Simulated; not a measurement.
# The vacancy V_O in SnO2 (P4_2/mnm) at charge −1, part 2 of 2

Aim: the structure, spin and electronic states of V_O in SnO2 (P4_2/mnm) with charge −1. The model is a cell of 36 host atoms with 1 O taken out.

Plane-wave PAW DFT, r2SCAN; relaxation and single points of a defect supercell at fixed charge in a uniform background.

So far: The starting structure; Relaxing the atoms, r2SCAN.

## (3) Levels and charges at this geometry

Level of this step: plane-wave PAW DFT, r2SCAN; single point of a charged defect supercell on the structure relaxed with r2SCAN; PAW set soft_1.

The relaxed structure is kept and the sampling changed to a 2×2×2 shifted mesh. This run also reports how far each state near the gap is spread, and the spin density at the nuclei.

The sampling is now a 2×2×2 shifted mesh.

The input, qm1_M1.point/input.yaml:

```yaml
crystal:
  checkpoint: "../qm1_M1.relax.run"
  host: checkpoint
total_charge: -1
basis:
  ecutwfc: 500
  xc_grid: 2
hamiltonian:
  xc: r2scan
  pseudopotentials: { kind: paw, paw: { folder: soft_1 } }
kpoints:
  mp_grid: { grid: [2, 2, 2], shift: [0.5, 0.5, 0.5] }
magnetization:
  spin_polarized: true
  initial_magnetization: 1
  spin_locking: { lock_magnetization: hard }
scf:
  occupations: { method: fermi_dirac, width: 0.01 }
  max_iter: 100
output:
  forces: true
  eigenvalues: true
  charged_corrections:
    epsilon: [4.6, 4.6, 4.91]
    static_epsilon: [13.48, 13.48, 10.42]
    defect_position: [0.5, 0.694057, 0.5]
  eigenstates: { localisation: true }
  populations: true
  efg: {}
  band_densities: [{ bands: [v1, v1] }, { bands: [c1, c1] }]
  write_density: true
  write_potential: true
  volumetric_format: npy
checkpoint:
  read: "../qm1_M1.relax.run"
  write: "../qm1_M1.point.run"
  compress: false
  write_wavefunctions: false
  write_every: 100000
```

Run with:

```sh
$ dft run input.yaml --threads 4 --pin off --max-ram 7536MiB --backend cpu --events-out ev --progress --plain --runs-dir out
```

Numbers of over 12 decimals in the logs are rounded to 6 here.

The program printed:

```text
[...]
crystal.checkpoint: the structure is that of <dir>, a `relax` run, at its step 8: its result, under r2scan at a charge of -1 e; 35 atoms read, 0 with a starting moment; crystal.structure_sha256 for this input is
Sn: output.efg is read without spin–orbit coupling, which moves field gradients at and beside such atoms by some per cent and up to a factor of two; PAW files take it under magnetization.noncollinear and magnetization.spin_orbit
[...]
Crystal: 35 atoms, lattice volume = 434.708 Å³
Basis set: ecut = 500 eV, 11099 PW (Γ), exchange–correlation on 100×100×144 points (8 copies of the dense FFT grid, shifted against one another)
Bands: 189, of which v1, the nominal top of the filled ones, is band 154 counted from 1 (153 counted from 0)
Symmetry: 1 space group operations
[...]
k-points: 4 of 8 (time reversal used)
[...]
Stability of the state it starts from, as read at its close in the collinear treatment: not read, because the mixer in use, unlike msr1, does not test its closes by its own steps (another_mixer); its run was given moments
Starting moments: Σ|m| = 1 μB on 35 of 35 sites; this step starts from the density that it was given
[...]
SCF iter  11: F=-85532.755739 eV  HF=-85532.755739 eV  |F-HF|=2.46e-9  |Δ(HF+E_count)|=   3.08e-8  Δρ=8.16e-7 (↑8.16e-7 ↓8.12e-7)  dr2=7.11e-9  dr2_τ=5.40e-11  dr2_m=1.13e-10  M=1.000 μB ∫|m|=1.069 μB  ethr=1.34e-11  ⟨swp⟩=9.1  Hψ=8527  notcnv=0
SCF 1 converged in 11 iterations: F = -85532.755739 eV  dr2 = 7.11e-9
[...]
this state was not tested for a lower state beside it, because the mixer in use, unlike msr1, does not test its closes by its own steps (another_mixer; see scf.mixing.algorithm and scf.lower_state_search)
SCF converged after 11 iterations
Magnetization: 1.0000 μB (154.0000 up, 153.0000 down)
Absolute magnetization: 1.0631 μB (∫|ρ↑−ρ↓|, with the PAW one-centre terms)
[...]
Per-site moments (μB) at R_I (Å): [(0.00605865, 0.846053), (0.00386579, 0.843892), (0.00325515, 0.848185), [... 32 left out ...]
Free energy (F): -85532.755739 eV
[...]
Internal energy: -85532.755739 eV  (E = F + TS)
E sigma→0 (E₀):  -85532.755739 eV
Fermi energy:    12.013015 (↑ 12.076354, ↓ 11.022293) eV
[...]
--- Forces (eV/Å), atoms counted from 1 ---
  atom   1  Sn    -0.00124371    -0.00850456    -0.06351675
  atom   2  Sn    -0.03262913     0.02268073     0.06268418
  [... 11 atoms left out ...]
  atom  14  Sn    -0.04100665    -0.01177086    -0.10524196
  [... 1 atom left out ...]
  atom  16  Sn     0.05683531    -0.00712103     0.07157178
  [... 1 atom left out ...]
  atom  18  O     -0.03162980    -0.05041432    -0.18639457
  [... 1 atom left out ...]
  atom  20  O     -0.03396454    -0.03401401    -0.04868481
  atom  21  O     -0.06785179    -0.00187574    -0.00996516
  atom  22  O      0.09371092     0.08172246     0.02725954
  atom  23  O      0.03875036     0.07307235    -0.08923877
  [... 3 atoms left out ...]
  atom  27  Sn     0.01519234    -0.01435437    -0.04250893
  [... 5 atoms left out ...]
  atom  33  O      0.06766356     0.05896930     0.05011803
  atom  34  O     -0.04707412    -0.04720888     0.00190521
  [... 1 atom left out ...]
  max |Σ_I F_I| component: 7.15e-3 eV/Å
--- PAW observables at the nuclei: V_zz in 10²¹ V/m², potentials from the cell's mean, atoms counted from 1 ---
  [... 26 lines on atoms farther from the defect left out ...]
  atom  14  Sn V_zz =   -11.524357   η = 0.8778   by run symmetry: allowed
            electrostatic potential = -8175.404487 V   contact ρ = 1310863.509056 e/Å³   contact ρ_s (e/Å³): all electrons +49.321106, valence +48.175002
  [... 2 lines on atoms farther from the defect left out ...]
  atom  16  Sn V_zz =    +7.135476   η = 0.4775   by run symmetry: allowed
[...]
atom  18  O  V_zz =   -10.364871   η = 0.1074   by run symmetry: allowed
[...]
atom  20  O  V_zz =    -9.937384   η = 0.3181   by run symmetry: allowed
[...]
atom  21  O  V_zz =   -10.066115   η = 0.0862   by run symmetry: allowed
[...]
atom  22  O  V_zz =   -10.048902   η = 0.0969   by run symmetry: allowed
[...]
atom  23  O  V_zz =   -10.013270   η = 0.3014   by run symmetry: allowed
[...]
atom  27  Sn V_zz =    +6.439971   η = 0.4202   by run symmetry: allowed
[...]
atom  33  O  V_zz =   -10.283300   η = 0.1332   by run symmetry: allowed
[...]
atom  34  O  V_zz =   -10.294141   η = 0.1361   by run symmetry: allowed
[...]
F Makov-Payne    = n/a  (the rows are of the electrons' constant alone; dft place-levels tells what screens the charge)
[...]
--- Band table (eV; the first three rows and the last of 8) ---
[...]
[... further k-points left out ...]
--- Löwdin populations: 35 sites ---
  site symbol       q [e]    m [muB]
     0     Sn     12.1780     0.0189
     1     Sn     12.1805     0.0137
  [... 11 atoms left out ...]
    13     Sn     12.7151     0.3340
  [... 1 atom left out ...]
    15     Sn     12.5469     0.1146
  [... 1 atom left out ...]
    17      O      6.8609     0.0553
  [... 1 atom left out ...]
    19      O      6.8692     0.0405
    20      O      6.8683     0.0178
    21      O      6.8684     0.0182
    22      O      6.8688     0.0409
  [... 3 atoms left out ...]
    26     Sn     12.4938     0.0394
  [... 5 atoms left out ...]
    32      O      6.8680     0.0070
    33      O      6.8679     0.0071
  [... 1 atom left out ...]
  spilling = 0.005136 (of n_electrons = 307.000000)
--- Band densities, each state counted as filled ---
  window                                       electrons  max residual (eV)  cut levels
  bands: [v1, v1]                    1.000000 + 1.000000             2.7e-4           0
  bands: [c1, c1]                    1.000000 + 1.000000             3.2e-4           0
```

Wall time 80 s (4 threads of Arm Neoverse V2, shared host); peak memory 2.5 GiB; 5 min of CPU time.

Under r2SCAN at a 2×2×2 shifted mesh the largest force component on this structure is 0.19 eV/Å, so it isn't at rest in these settings.

States next to the filling edge at the first k-point, on the run's own zero (eigenstates.tsv). The participation number counts the atoms that a state is spread over, of 35; bands count from 0.

```csv
spin,band,energy (eV),occupation,participation,largest share on,share
down,147,8.069,1.00,17.4,O35,0.09
down,148,8.094,1.00,15.8,O32,0.12
down,149,8.188,1.00,12.2,O18,0.17
down,150,8.339,1.00,13.8,O18,0.18
down,151,8.521,1.00,13.8,O18,0.19
down,152,9.863,1.00,12.3,Sn14,0.14
down,153,12.175,0.00,19.4,Sn16,0.13
down,154,12.597,0.00,10.5,Sn27,0.23
down,155,13.127,0.00,21.0,Sn16,0.14
down,156,14.064,0.00,28.6,Sn13,0.08
down,157,14.425,0.00,25.6,Sn24,0.09
up,148,8.062,1.00,16.3,O31,0.12
up,149,8.148,1.00,11.8,O18,0.18
up,150,8.301,1.00,13.6,O18,0.18
up,151,8.479,1.00,16.9,O18,0.15
up,152,9.622,1.00,12.6,Sn14,0.16
up,153,11.809,1.00,11.4,Sn14,0.22
up,154,12.406,0.00,13.3,Sn27,0.22
up,155,12.977,0.00,23.4,Sn16,0.13
up,156,14.018,0.00,28.6,Sn13,0.08
up,157,14.374,0.00,24.9,Sn24,0.09
up,158,14.517,0.00,16.6,Sn4,0.15
```

Under r2SCAN at the first k-point of a 2×2×2 shifted mesh, the highest filled state is spin up, spread over 11 of 35 atoms, and the lowest empty one, 0.37 eV above it, is spin down, spread over 19 of 35 atoms.

Löwdin populations of the atoms near the centre, and their excess over far atoms of the same element, which can also hold differences between inequivalent host sites (the log counts sites from 0):

```csv
atom,distance from the centre (Å),electrons,excess
Sn14,1.87,12.715,0.537
Sn27,2.01,12.494,0.315
Sn16,2.02,12.547,0.368
O18,2.76,6.861,-0.015
O33,2.90,6.868,-0.007
O34,2.90,6.868,-0.008
O21,2.92,6.868,-0.007
O22,2.93,6.868,-0.007
```

The largest moments in the atoms' spheres: Sn14 0.09, O18 0.06, O32 0.05, O35 0.05, O23 0.04, O20 0.04 μB.

Contact couplings A = (2/3) μ0 ge μB gN μN ρs / (2S h), for each element's most abundant magnetic isotope:

| atom | isotope | distance from the centre (Å) | contact spin density (e/Å³) | A (MHz) |
| --- | --- | --- | --- | --- |
| Sn14 | 119Sn | 1.87 | 49.3 | -12250.4 |
| Sn16 | 119Sn | 2.02 | 20.0 | -4957.7 |
| Sn27 | 119Sn | 2.01 | 7.43 | -1844.5 |
| Sn1 | 119Sn | 4.82 | 3.72 | -924.7 |
| Sn26 | 119Sn | 4.27 | 3.20 | -793.7 |
| Sn15 | 119Sn | 4.26 | 2.97 | -737.1 |
| Sn24 | 119Sn | 4.81 | 2.84 | -704.9 |
| Sn4 | 119Sn | 4.97 | 2.50 | -620.5 |
| Sn25 | 119Sn | 3.83 | 2.47 | -613.1 |
| Sn2 | 119Sn | 3.81 | 2.44 | -606.0 |

Spin density in the bc plane at fractional x = 0.500, through the centre, with atoms of Sn and O within 0.45 Å of it.

Ten even steps from '_' (-0.02 e/Å³) to '@' (0.15 e/Å³), each cell a mean:
```
......................................
......................................
......................................
........................::::::........
..........::..........................
......................................
......................................
......................................
..............................::::::..
::..........................::--====--
........::::--....::::::....::++**==::
__....::==**@@--..::::::....--++++::__
__......::==##::..::--::....::++++--..
::................------::..::--====--
......................::::....::::::::
..................__..::::............
..................__..::..............
......................................
........................::............
..........::::..........----..........
........................::::::........
......................................
......................................
......................................
```
Columns run along b (6.7 Å), rows up along c (9.6 Å). Atoms in or near the plane, at fractional coordinates: Sn at (0.00, 0.17), Sn at (0.50, 0.00), O at (0.31, 0.17), O at (0.70, 0.17), Sn at (0.97, 0.50), Sn at (0.50, 0.34), O at (0.28, 0.50), Sn at (0.00, 0.83), Sn at (0.50, 0.66), O at (0.31, 0.83), O at (0.70, 0.83).

Valence density in the bc plane at fractional x = 0.500, through the centre, with atoms of Sn and O within 0.45 Å of it. It is the smooth field of the valence electrons, not physical close to the nuclei.

Values in e/Å³, 13 rows by 16 columns, each cell a mean:
```
 0  0  0  0  0  0  1  4  6  3  1  0  0  0  0  0
 7  3  1  1  3  4  2  1  0  1  3  4  2  1  1  5
 8  3  1  1  4  5  2  0  0  1  3  5  2  1  1  5
 1  0  0  0  0  0  1  3  4  2  1  0  0  0  0  0
 0  0  0  0  0  0  2  8 10  4  1  0  0  0  0  0
 3  1  0  1  2  2  1  1  1  1  0  0  0  0  2  4
 8  2  1  2  6  4  1  0  0  0  0  0  0  1  4 10
 1  0  0  0  1  1  1  2  3  1  0  0  0  0  1  2
 0  0  0  0  0  0  2  8 10  4  1  0  0  0  0  0
 1  1  0  0  1  1  1  2  2  1  1  1  0  0  0  1
10  4  1  1  5  6  2  0  0  1  4  6  3  1  2  7
 4  2  0  1  2  2  1  1  1  1  2  3  1  0  1  3
 0  0  0  0  0  0  1  6  9  4  1  0  0  0  0  0
```
Columns run along b (6.7 Å), rows up along c (9.6 Å). Atoms in or near the plane, at fractional coordinates: Sn at (0.00, 0.17), Sn at (0.50, 0.00), O at (0.31, 0.17), O at (0.70, 0.17), Sn at (0.97, 0.50), Sn at (0.50, 0.34), O at (0.28, 0.50), Sn at (0.00, 0.83), Sn at (0.50, 0.66), O at (0.31, 0.83), O at (0.70, 0.83).

Electrostatic potential energy in the bc plane at fractional x = 0.500, through the centre, with atoms of Sn and O within 0.45 Å of it. With pseudopotentials it is smooth inside the atoms' cores, unlike the true potential.

Values in eV, 13 rows by 16 columns, each cell a mean:
```
 -2   3   9  12  12   6 -11  -7   0 -13  -3   9  12  12   7   0
  5 -12  -5   3 -14 -19  -6   3   2   2 -14 -19  -7   4 -13  -3
  6 -11  -5   2 -18 -22  -8   6   6   4 -16 -22 -10   4 -13  -2
 -3   2  10  13  11   6  -9 -10  -5 -12   0   9  13  12   7  -1
  7  10  13  14  12   3 -16   8  16  -9  -8   9  12  12   9   7
 -9  -8   7   4  -8  -6  -1  -8  -9  -4   8  12  12   3 -11  -6
  9 -16   2 -12 -27 -24   1   8   7  10  13  14  11  -5  -9  17
 -9   0  10  11   5   4  -5 -10  -9 -10   4  11  12   7  -4  -9
  9  11  13  14  12   2 -17  11  20  -9  -8   9  13  13  11   9
 -9  -5   6  11   7   2  -4 -11 -10  -8   2   5  11  10   1  -8
 17  -8  -8  -2 -24 -27 -12   8   9   4 -21 -27 -16   2 -16   7
 -6 -12   0   7  -4  -9  -2  -4  -6  -2  -7 -10   0   7  -8 -10
  6   8  11  13  12   5 -15   1  11 -10  -7   9  13  12  10   7
```
Columns run along b (6.7 Å; values clipped at the 3rd and 97th percentile), rows up along c (9.6 Å). Atoms in or near the plane, at fractional coordinates: Sn at (0.00, 0.17), Sn at (0.50, 0.00), O at (0.31, 0.17), O at (0.70, 0.17), Sn at (0.97, 0.50), Sn at (0.50, 0.34), O at (0.28, 0.50), Sn at (0.00, 0.83), Sn at (0.50, 0.66), O at (0.31, 0.83), O at (0.70, 0.83).

From the caveats of place-levels on the r2SCAN run of this state at a 2×2×2 shifted mesh, each cut to its opening words:

- charge −1 (1 μB): it parts from the run at its places by a charge that spreads by about 2 Å along one vector (1.2 Å or more is wide), by its potential at epsilon [4.6, 4.6, [...]
- charge −1 (1 μB): a band-filling correction moves a carrier to the host's band edge, which changes its energy by -1.447 eV
- charge −1 (1 μB): the far atoms show a dipole or second moment of the defect's charge, for which the correction takes or leaves out 0.063 eV: further moments aren't read, and [...]
- charge −1 (1 μB): flagged: stability check not made

## (4) What came out

```json
{"charge": "−1", "total moment": "1.00 μB, locked in the input", "energy gained in the first finished relaxation of this state as set up": "0.98 eV, from the randomly displaced start", "largest displacement from the ideal sites": "0.19 Å", "atoms nearest to the centre": "Sn 1.87, Sn 2.01, Sn 2.02, O 2.76, O 2.90, O 2.90, O 2.92, O 2.93, O 2.94, O 2.96 Å", "highest filled state at the first k-point": "spin up, spread over 11 of 35 atoms", "lowest empty state at the first k-point": "0.37 eV above it, spin down, spread over 19 of 35 atoms"}
```

At charge −1 the cell relaxes by 0.98 eV from its start (a figure that depends in part on that start) in its first finished relaxation; after the last one (r2SCAN) atoms stand up to 0.19 Å from the ideal sites; at the first k-point the highest filled state is spread over 11 of 35 atoms and the lowest empty one lies 0.37 eV above it. place-levels (r2SCAN) holds charge −1 at 1 μB, and puts (0/−1) at 2.02 eV (with band filling) above the valence top, with a gap of 1.80 eV. The energy fell by 0.983 eV from the randomly displaced start; against the sites as typed, Sn14 ends farthest off, by 0.19 Å, once the mean shift is taken out. Against a neutral run at the same places, place-levels reads the difference in charge as wide (1.98 Å where it is widest against the cell, wide from 1.17 Å); the carrier so read can be that of either run. Under r2SCAN at a 2×2×2 shifted mesh, the place-levels run that reads this state adds a band-filling term of -1.45 eV, which it does where it finds carriers beyond a band edge of the host. Under r2SCAN the spin or a carrier reads as spread out; as far as it is, those hyperfine couplings shrink as the cell grows and aren't those of a centre alone. What this leaves open: the images are only 6.7 Å apart; r2SCAN makes the gap too small and tends to spread out bound carriers; spin–orbit coupling, which can matter with heavy atoms, is left out; force components of up to 0.19 eV/Å remain in a run at the final settings.

[Logs are printed without paths, hosts, clocks, repeated set-up lines and the standing remarks that a program may print on its own settings, such as how far it seeks lower states.]

[Hosts, paths, dates, database ids (printed as entryN), source tags and the programs' standing remarks are cut or masked in the printed files.]

[A defect's name tells the site on which it was built; relaxed atoms can leave that site.]

[For some hosts the program warned that the k-mesh of the response run may be too coarse for force constants and the static dielectric constant; such warnings are not shown here.]
